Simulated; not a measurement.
# Calculated records

```xyz
2
Lattice="0.000 2.173 2.173 2.173 0.000 2.173 2.173 2.173 0.000" Properties=species:S:1:pos:R:3 pbc="T T T" subject="WC (Fm-3m): phonons and vibrational spectra" method="DFT PBEsol, scalar-relativistic, plane waves, PAW; PAW set soft_1" program="unnamed code" settings_of_one_run="cutoff 420 eV, 16×16×16 k-mesh, 4×4×4 q-mesh, Methfessel-Paxton occupations, smearing width 0.2 eV, PAW set soft 1" cost="2 runs, 4.3 min in all on 4 threads of Arm Neoverse V1, shared host (the runs of this entry)" notes="The program’s warnings: vibrations at or below zero. With no gap, or one that is small against the smearing, the frequencies hang on the k mesh and the smearing, most of all near Kohn anomalies. Spin-orbit coupling is left out, which can matter for the heavy elements here. The PAW files were made for PBE and serve the other functionals too. These are harmonic frequencies at zero temperature: anharmonic shifts, linewidths and thermal expansion are left out." space_group_within_0p01_a="Fm-3m" volume_per_atom="10.3 Å³" electronic_character="no gap on this mesh" highest_optical_mode_at_the_zone_centre_no_lo_to_term="413 cm⁻¹" lowest_optical_zone_centre_mode="413 cm⁻¹" lowest_mode_on_the_q_mesh_acoustic_modes_at_gamma_apart="-156 cm⁻¹" highest_frequency_on_the_path_or_at_a_solved_wavevector="693 cm⁻¹" imaginary_modes_on_the_4x4x4_q_mesh="yes"
W     0.000    0.000    0.000
C     2.173    2.173    2.173
```

[Logs are printed without paths, hosts, clocks, repeated set-up lines and the standing remarks that a program may print on its own settings, such as how far it seeks lower states.]

[Hosts, paths, dates, database ids (printed as entryN), source tags and the programs' standing remarks are cut or masked in the printed files.]
